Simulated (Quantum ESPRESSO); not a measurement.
**Fixed-spin-moment curve of RbMnF3**

Wanted: E(M) for RbMnF3 from a parallel start.

Program: Quantum ESPRESSO 7.5. Level of theory: PBE; plane waves with GBRV 1.5 PBE potentials, no spin-orbit coupling. Results are calculated unless marked as measured.

## (1) Set-up

It takes space group Pm-3m (No. 221, cubic). Conventional cell: a = 4.232 Å, b = 4.232 Å, c = 4.232 Å, α = 90.00°, β = 90.00°, γ = 90.00°. Nearest to Rb lie 12 F at 2.99 Å. Nearest to Mn lie 6 F at 2.12 Å. Nearest to F lie 2 Mn at 2.12 Å and 4 Rb at 2.99 Å. Farther neighbours and most contacts between anions are not listed.

The cell comes from Materials Project 2023-11-01, a database of computed structures, and need not be the stable phase.

## (2) The free run

ASE passes magmoms on as starting_magnetization. pw.x reads values of 1 or more as Bohr magnetons; where all are smaller, it reads them as fractions of the valence charge.

pw.py reads:

```python
from ase import Atoms
from ase.calculators.espresso import Espresso, EspressoProfile

atoms = Atoms(['Rb', 'Mn', 'F', 'F', 'F'],
    cell=[[4.23247214, 0.0, 0.0],
         [0.0, 4.23247214, 0.0],
         [0.0, 0.0, 4.23247214]],
    scaled_positions=[[0.0, 0.0, 0.0],
         [0.5, 0.5, 0.5],
         [0.5, 0.0, 0.5],
         [0.5, 0.5, 0.0],
         [0.0, 0.5, 0.5]],
    pbc=True,
    magmoms=[0.0, 4.5, 0.0, 0.0, 0.0])
input_data = {
    'control': {'calculation': 'scf', 'prefix': 'pwscf', 'outdir': './tmp', 'disk_io': 'nowf', 'tprnfor': True, 'tstress': True},
    'system': {'ecutwfc': 40.0, 'ecutrho': 280.0, 'nbnd': 34, 'occupations': 'smearing', 'smearing': 'fd', 'degauss': 0.00183747, 'nspin': 2},
    'electrons': {'conv_thr': 1e-08, 'electron_maxstep': 150, 'mixing_beta': 0.1},
}
atoms.calc = Espresso(
    profile=EspressoProfile(command='mpirun -n 2 pw.x -nk 2', pseudo_dir='pseudo'),
    pseudopotentials={'Mn': 'mn_pbe_v1.5.uspp.F.UPF', 'F': 'f_pbe_v1.4.uspp.F.UPF', 'Rb': 'rb_pbe_v1.uspp.F.UPF'},
    input_data=input_data,
    kpts=(6, 6, 6),
    koffset=(0, 0, 0))
atoms.get_potential_energy()
energy = atoms.calc.results['free_energy']
print(f'free energy: {energy:.6f} eV')
print('site moments (muB):', atoms.get_magnetic_moments().round(3))
```

espresso.pwi reads:

```
&CONTROL
   calculation      = 'scf'
   tstress          = .true.
   tprnfor          = .true.
   outdir           = './tmp'
   prefix           = 'pwscf'
   disk_io          = 'nowf'
   pseudo_dir       = 'pseudo'
/
&SYSTEM
   nbnd             = 34
   ecutwfc          = 40.0
   ecutrho          = 280.0
   occupations      = 'smearing'
   degauss          = 0.00183747
   smearing         = 'fd'
   nspin            = 2
   starting_magnetization(1) = 0.0
   starting_magnetization(2) = 4.5
   starting_magnetization(3) = 0.0
   ntyp             = 3
   nat              = 5
   ibrav            = 0
/
&ELECTRONS
   electron_maxstep = 150
   conv_thr         = 1e-08
   mixing_beta      = 0.1
/
&IONS
/
&CELL
/
&FCP
/
&RISM
/
ATOMIC_SPECIES
Rb  85.4678 rb_pbe_v1.uspp.F.UPF
Mn  54.938044 mn_pbe_v1.5.uspp.F.UPF
F  18.998403163 f_pbe_v1.4.uspp.F.UPF

K_POINTS automatic
6 6 6  0 0 0

CELL_PARAMETERS angstrom
4.23247214000000 0.00000000000000 0.00000000000000
0.00000000000000 4.23247214000000 0.00000000000000
0.00000000000000 0.00000000000000 4.23247214000000

ATOMIC_POSITIONS angstrom
Rb  0.0000000000 0.0000000000 0.0000000000  
Mn  2.1162360700 2.1162360700 2.1162360700  
F  2.1162360700 0.0000000000 2.1162360700  
F  2.1162360700 2.1162360700 0.0000000000  
F  0.0000000000 2.1162360700 2.1162360700
```

Command:

```sh
OMP_NUM_THREADS=1 python3 pw.py > pw.log
```

The program printed:

```text
free energy: -5587.615819 eV
site moments (muB): [1.00e-03 4.19e+00 7.60e-02 7.60e-02 7.60e-02]

--- espresso.pwo ---
Program PWSCF v.7.5 starts

Warning: card &CELL ignored
Warning: card &FCP ignored
Warning: card &RISM ignored

     Message from routine setup:
     using ibrav=0 with symmetry is DISCOURAGED, use correct ibrav instead

     K-points division:     npool     =       2
     Subspace diagonalization in iterative solution of the eigenvalue problem:

     G-vector sticks info
     --------------------
     sticks:   dense  smooth     PW     G-vecs:    dense   smooth      PW
     Sum        1433     805    241                40483    17461    2945

     Using Slab Decomposition

     bravais-lattice index     =            0
     lattice parameter (alat)  =       7.9982  a.u.
     unit-cell volume          =     511.6570 (a.u.)^3
     number of atoms/cell      =            5
     number of atomic types    =            3
     number of electrons       =        45.00
     number of Kohn-Sham states=           34
     kinetic-energy cutoff     =      40.0000  Ry
     charge density cutoff     =     280.0000  Ry
     scf convergence threshold =      1.0E-08
     mixing beta               =       0.1000
     number of iterations used =            8  plain     mixing
     Exchange-correlation=  SLA  PW   PBX  PBC
                           (   1   4   3   4   0   0   0)

     celldm(1)=   7.998213  celldm(2)=   0.000000  celldm(3)=   0.000000
     celldm(4)=   0.000000  celldm(5)=   0.000000  celldm(6)=   0.000000

     crystal axes: (cart. coord. in units of alat)
               a(1) = (   1.000000   0.000000   0.000000 )
               a(2) = (   0.000000   1.000000   0.000000 )
               a(3) = (   0.000000   0.000000   1.000000 )

     reciprocal axes: (cart. coord. in units 2 pi/alat)
               b(1) = (  1.000000  0.000000  0.000000 )
               b(2) = (  0.000000  1.000000  0.000000 )
               b(3) = (  0.000000  0.000000  1.000000 )

     PseudoPot. # 1 for Rb read from file:
     rb_pbe_v1.uspp.F.UPF
     Pseudo is Ultrasoft + core correction, Zval =  9.0
     Generated by new atomic code, or converted to UPF format
     Using radial grid of  881 points,  6 beta functions with:
                l(1) =   0
                l(2) =   0
                l(3) =   1
                l(4) =   1
                l(5) =   2
                l(6) =   2
     Q(r) pseudized with  8 coefficients,  rinner =    1.900   1.900   1.900
                                                       1.900   1.900

     PseudoPot. # 2 for Mn read from file:
     mn_pbe_v1.5.uspp.F.UPF
     Pseudo is Ultrasoft + core correction, Zval = 15.0
     Generated by new atomic code, or converted to UPF format
     Using radial grid of  859 points,  6 beta functions with:
                l(1) =   0
                l(2) =   0
                l(3) =   1
                l(4) =   1
                l(5) =   2
                l(6) =   2
     Q(r) pseudized with  8 coefficients,  rinner =    0.950   0.950   0.950
                                                       0.950   0.950

     PseudoPot. # 3 for F  read from file:
     f_pbe_v1.4.uspp.F.UPF
     Pseudo is Ultrasoft, Zval =  7.0
     Generated by new atomic code, or converted to UPF format
     Using radial grid of  799 points,  4 beta functions with:
                l(1) =   0
                l(2) =   0
                l(3) =   1
                l(4) =   1
     Q(r) pseudized with  8 coefficients,  rinner =    0.950   0.950   0.950

     atomic species   valence    mass     pseudopotential
     Rb                9.00    85.46780     Rb( 1.00)
     Mn               15.00    54.93804     Mn( 1.00)
     F                 7.00    18.99840     F ( 1.00)

     Starting magnetic structure
     atomic species   magnetization
     Rb              0.000
     Mn              0.300
     F               0.000

     48 Sym. Ops., with inversion, found

   Cartesian axes

     site n.     atom                  positions (alat units)
         1        Rb     tau(   1) = (   0.0000000   0.0000000   0.0000000  )
         2        Mn     tau(   2) = (   0.5000000   0.5000000   0.5000000  )
         3        F      tau(   3) = (   0.5000000   0.0000000   0.5000000  )
         4        F      tau(   4) = (   0.5000000   0.5000000   0.0000000  )
         5        F      tau(   5) = (   0.0000000   0.5000000   0.5000000  )

     number of k points=    20  Fermi-Dirac smearing, width (Ry)=  0.0018
                       cart. coord. in units 2pi/alat
        k(    1) = (   0.0000000   0.0000000   0.0000000), wk =   0.0046296
        k(    2) = (   0.0000000   0.0000000   0.1666667), wk =   0.0277778
        k(    3) = (   0.0000000   0.0000000   0.3333333), wk =   0.0277778
        k(    4) = (   0.0000000   0.0000000  -0.5000000), wk =   0.0138889
        k(    5) = (   0.0000000   0.1666667   0.1666667), wk =   0.0555556
        [... 15 further k-points ...]

     Dense  grid:    40483 G-vectors     FFT dimensions: (  45,  45,  45)

     Smooth grid:    17461 G-vectors     FFT dimensions: (  36,  36,  36)

     Check: negative core charge=   -0.000023
     Generating pointlists ...
     new r_m :   0.2917 (alat units)  2.3329 (a.u.) for type    1
     new r_m :   0.2063 (alat units)  1.6496 (a.u.) for type    2
     new r_m :   0.2063 (alat units)  1.6496 (a.u.) for type    3

     Initial potential from superposition of free atoms

     starting charge      43.9944, renormalised to      45.0000

     negative rho (up, down):  3.710E-02 3.712E-02
     Starting wfcs are   35 randomized atomic wfcs

     Self-consistent Calculation

     iteration #  1     ecut=    40.00 Ry     beta= 0.10
     Davidson diagonalization with overlap
     ethr =  1.00E-02,  avg # of iterations =  4.0

     Threshold (ethr) on eigenvalues was too large:
     Diagonalizing with lowered threshold

     Davidson diagonalization with overlap
     ethr =  9.15E-04,  avg # of iterations =  1.2

     negative rho (up, down):  3.695E-02 3.696E-02

     total energy              =    -410.71422957 Ry
     estimated scf accuracy    <       0.41904928 Ry

     total magnetization       =     4.99 Bohr mag/cell
     absolute magnetization    =     4.99 Bohr mag/cell

     iteration #  2     ecut=    40.00 Ry     beta= 0.10
     Davidson diagonalization with overlap
     ethr =  9.31E-04,  avg # of iterations =  1.5

     negative rho (up, down):  3.659E-02 3.660E-02

     total energy              =    -410.64396201 Ry
     estimated scf accuracy    <       0.21291457 Ry

     total magnetization       =     5.00 Bohr mag/cell
     absolute magnetization    =     5.00 Bohr mag/cell

     iteration #  3     ecut=    40.00 Ry     beta= 0.10
     Davidson diagonalization with overlap
     ethr =  4.73E-04,  avg # of iterations =  2.2

     negative rho (up, down):  3.647E-02 3.647E-02

     total energy              =    -410.67699328 Ry
     estimated scf accuracy    <       0.02946176 Ry

     total magnetization       =     5.00 Bohr mag/cell
     absolute magnetization    =     5.00 Bohr mag/cell

     [... further iterations left out ...]

     iteration # 11     ecut=    40.00 Ry     beta= 0.10
     Davidson diagonalization with overlap
     ethr =  4.11E-08,  avg # of iterations =  2.3

     negative rho (up, down):  3.657E-02 3.656E-02

     total energy              =    -410.68222044 Ry
     estimated scf accuracy    <       0.00000018 Ry

     total magnetization       =     5.00 Bohr mag/cell
     absolute magnetization    =     5.01 Bohr mag/cell

     iteration # 12     ecut=    40.00 Ry     beta= 0.10
     Davidson diagonalization with overlap
     ethr =  4.11E-10,  avg # of iterations =  2.2

     negative rho (up, down):  3.657E-02 3.656E-02

     total energy              =    -410.68222105 Ry
     estimated scf accuracy    <       0.00000019 Ry

     total magnetization       =     5.00 Bohr mag/cell
     absolute magnetization    =     5.01 Bohr mag/cell

     iteration # 13     ecut=    40.00 Ry     beta= 0.10
     Davidson diagonalization with overlap
     ethr =  4.11E-10,  avg # of iterations =  2.0

     negative rho (up, down):  3.657E-02 3.656E-02

     total energy              =    -410.68222158 Ry
     estimated scf accuracy    <       0.00000004 Ry

     total magnetization       =     5.00 Bohr mag/cell
     absolute magnetization    =     5.01 Bohr mag/cell

     iteration # 14     ecut=    40.00 Ry     beta= 0.10
     Davidson diagonalization with overlap
     ethr =  7.87E-11,  avg # of iterations =  2.3

     negative rho (up, down):  3.657E-02 3.656E-02

     Magnetic moment per site  (integrated on atomic sphere of radius R)
     atom   1 (R=0.292)  charge=  7.3514  magn=  0.0009
     atom   2 (R=0.206)  charge= 12.3844  magn=  4.1896
     atom   3 (R=0.206)  charge=  6.7168  magn=  0.0765
     atom   4 (R=0.206)  charge=  6.7168  magn=  0.0765
     atom   5 (R=0.206)  charge=  6.7168  magn=  0.0765

     End of self-consistent calculation

     [... lines left out ...]
     the Fermi energy is     8.6670 ev

!    total energy              =    -410.68222378 Ry
     estimated scf accuracy    <          2.3E-09 Ry
     smearing contrib. (-TS)   =      -0.00000000 Ry
     internal energy E=F+TS    =    -410.68222378 Ry

     The total energy is F=E-TS. E is the sum of the following terms:
     one-electron contribution =    -240.20280884 Ry
     hartree contribution      =     142.02278035 Ry
     xc contribution           =     -68.23385074 Ry
     ewald contribution        =    -244.26834454 Ry

     total magnetization       =     5.00 Bohr mag/cell
     absolute magnetization    =     5.01 Bohr mag/cell

     convergence has been achieved in  14 iterations

     negative rho (up, down):  3.657E-02 3.656E-02

     Forces acting on atoms (cartesian axes, Ry/au):

     atom    1 type  1   force =     0.00000000    0.00000000    0.00000000
     atom    2 type  2   force =     0.00000000    0.00000000    0.00000000
     atom    3 type  3   force =     0.00000000    0.00000000    0.00000000
     atom    4 type  3   force =     0.00000000    0.00000000    0.00000000
     atom    5 type  3   force =     0.00000000    0.00000000    0.00000000

     Total force =     0.000000     Total SCF correction =     0.000000

     Computing stress (Cartesian axis) and pressure

     negative rho (up, down):  3.657E-02 3.656E-02
          total   stress  (Ry/bohr**3)                   (kbar)     P=       29.49
   0.00020045   0.00000000   0.00000000           29.49        0.00        0.00
   0.00000000   0.00020045   0.00000000            0.00       29.49        0.00
   0.00000000   0.00000000   0.00020045            0.00        0.00       29.49

=------------------------------------------------------------------------------=
   JOB DONE.
=------------------------------------------------------------------------------=
```

Wall time 40 s (2 MPI ranks of Arm Neoverse V2, shared host); peak memory 0.37 GiB; 80 s of CPU time.

Spin moment in the atom's sphere by atom:

```tsv
atom	spin moment in the atom's sphere (μB)
Rb1	0.00
Mn2	4.19
F3	0.08
F4	0.08
F5	0.08
```

Numbers from this step:

- smearing term TS: 3.05e-15 eV
- pressure: 2.949 GPa
- magnetization: 5 μB
- absolute magnetization: 5.007 μB
- final state: ferromagnetic

## (3) Moment fixed at 0 μB

The two spin channels are filled to separate Fermi energies, so that the total moment meets the target. Half of the up one less the down one is the slope dE/dM.

pw.py, as its differences from that of step 2:

```diff
@@ -13,6 +13,6 @@
     pbc=True,
-    magmoms=[0.0, 4.5, 0.0, 0.0, 0.0])
+    magmoms=[0.0, 0.225, 0.0, 0.0, 0.0])
 input_data = {
     'control': {'calculation': 'scf', 'prefix': 'pwscf', 'outdir': './tmp', 'disk_io': 'nowf', 'tprnfor': True, 'tstress': True},
-    'system': {'ecutwfc': 40.0, 'ecutrho': 280.0, 'nbnd': 34, 'occupations': 'smearing', 'smearing': 'fd', 'degauss': 0.00183747, 'nspin': 2},
+    'system': {'ecutwfc': 40.0, 'ecutrho': 280.0, 'nbnd': 35, 'occupations': 'smearing', 'smearing': 'fd', 'degauss': 0.00183747, 'nspin': 2, 'tot_magnetization': 0.0},
     'electrons': {'conv_thr': 1e-08, 'electron_maxstep': 150, 'mixing_beta': 0.1},
```

Command:

```sh
OMP_NUM_THREADS=1 python3 pw.py > pw.log
```

The program printed:

```text
     [... lines left out ...]
free energy: -5584.578333 eV
site moments (muB): [ 0. -0. -0. -0. -0.]
--- espresso.pwo ---
Program PWSCF v.7.5 starts
     [... lines left out ...]
     number of atoms/cell      =            5
     [... lines left out ...]
     number of electrons       =        45.00 (up:  22.50, down:  22.50)
     number of Kohn-Sham states=           35
     kinetic-energy cutoff     =      40.0000  Ry
     charge density cutoff     =     280.0000  Ry
     scf convergence threshold =      1.0E-08
     [... lines left out ...]
     48 Sym. Ops., with inversion, found
     [... lines left out ...]
     number of k points=    20  Fermi-Dirac smearing, width (Ry)=  0.0018
     [... lines left out ...]
     iteration # 16     ecut=    40.00 Ry     beta= 0.10
     [... lines left out ...]
     Magnetic moment per site  (integrated on atomic sphere of radius R)
     atom   1 (R=0.292)  charge=  7.3491  magn=  0.0000
     atom   2 (R=0.206)  charge= 12.3744  magn= -0.0000
     atom   3 (R=0.206)  charge=  6.6842  magn= -0.0000
     atom   4 (R=0.206)  charge=  6.6842  magn= -0.0000
     atom   5 (R=0.206)  charge=  6.6842  magn= -0.0000
     [... lines left out ...]
     the spin up/dw Fermi energies are     7.5139    7.5140 ev
!    total energy              =    -410.45897266 Ry
     estimated scf accuracy    <          4.1E-09 Ry
     smearing contrib. (-TS)   =      -0.00132930 Ry
     [... lines left out ...]
     total magnetization       =     0.00 Bohr mag/cell
     absolute magnetization    =     0.00 Bohr mag/cell
     convergence has been achieved in  16 iterations
     [... lines left out ...]
     Total force =     0.000000     Total SCF correction =     0.000000
     [... lines left out ...]
          total   stress  (Ry/bohr**3)                   (kbar)     P=      -69.98
     [... lines left out ...]
```

Wall time 42 s (2 MPI ranks); peak memory 0.42 GiB.

Read from the output:

| Property | Result |
| --- | --- |
| magnetization | 0 μB |
| absolute magnetization | 0 μB |
| half the difference of the two Fermi energies | 0 meV |
| largest moment | 0 μB |

(Part 1 of 2 ends here.)

[Logs and program files are shortened in this print: banners, set-up blocks, solver, clock and traceback lines can be left out without a mark of their own.]

[Logs are printed without paths, hosts, clocks, repeated set-up lines and the standing remarks that a program may print on its own settings, such as how far it seeks lower states.]

[Hosts, paths, dates, database ids (printed as entryN), source tags and the programs' standing remarks are cut or masked in the printed files.]

[Where a cell is said to come from a database of computed structures, the database is the Materials Project.]
